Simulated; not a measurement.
# What a zero-field muon signal says of the site in LaF3

Positive muons stop in LaF3. The zero-field polarisation below is simulated for a site relaxed by PBE, from the dipoles of the nearest spin-1/2 nuclei alone.

Zero field, powder, muon with the nuclei of the cluster table alone, static positions. The muon polarisation, P(t) by time:

| time (μs) | muon polarisation, P(t) |
| --- | --- |
| 0.0 | 1 |
| 0.5 | 0.534 |
| 1.0 | 0.148 |
| 1.5 | 0.539 |
| 2.0 | 0.655 |
| 2.5 | 0.321 |
| 3.0 | 0.383 |
| 3.5 | 0.481 |
| 4.0 | 0.211 |
| 4.5 | 0.374 |
| 5.0 | 0.813 |
| 5.5 | 0.495 |
| 6.0 | 0.0829 |
| 6.5 | 0.549 |
| 7.0 | 0.869 |
| 7.5 | 0.377 |
| 8.0 | 0.190 |
| 8.5 | 0.517 |
| 9.0 | 0.456 |
| 9.5 | 0.328 |
| 10.0 | 0.591 |
| 10.5 | 0.498 |
| 11.0 | 0.165 |
| 11.5 | 0.556 |
| 12.0 | 0.986 |
| 12.5 | 0.497 |
| 13.0 | 0.136 |
| 13.5 | 0.587 |
| 14.0 | 0.713 |
| 14.5 | 0.306 |
| 15.0 | 0.319 |

**Question.** Which nuclei are coupled to the muon, and how far away are they?

The cluster is ¹⁹F at 1.11 Å and ¹⁹F at 1.16 Å. The muon's nearest atoms: F 1.11 Å, F 1.16 Å, F 2.34 Å, F 2.41 Å. Other geometries may fit nearly as well.

Wall times in the study that this comes from, which may hold more runs than are used here (relaxation of atoms, La6HF18, 25 atoms, k-mesh 2×2×2, cutoff 420 eV), all on 4 threads of Arm Neoverse V1, shared host:

| level | charge | runs | wall time |
| --- | --- | --- | --- |
| PBE | +1 | 2 | 63 s to 2.1 min each |
| PBE, spin-polarised | 0 | 2 | 2.7 to 4.1 min each |

[Hosts, paths, dates, database ids (printed as entryN), source tags and the programs' standing remarks are cut or masked in the printed files.]
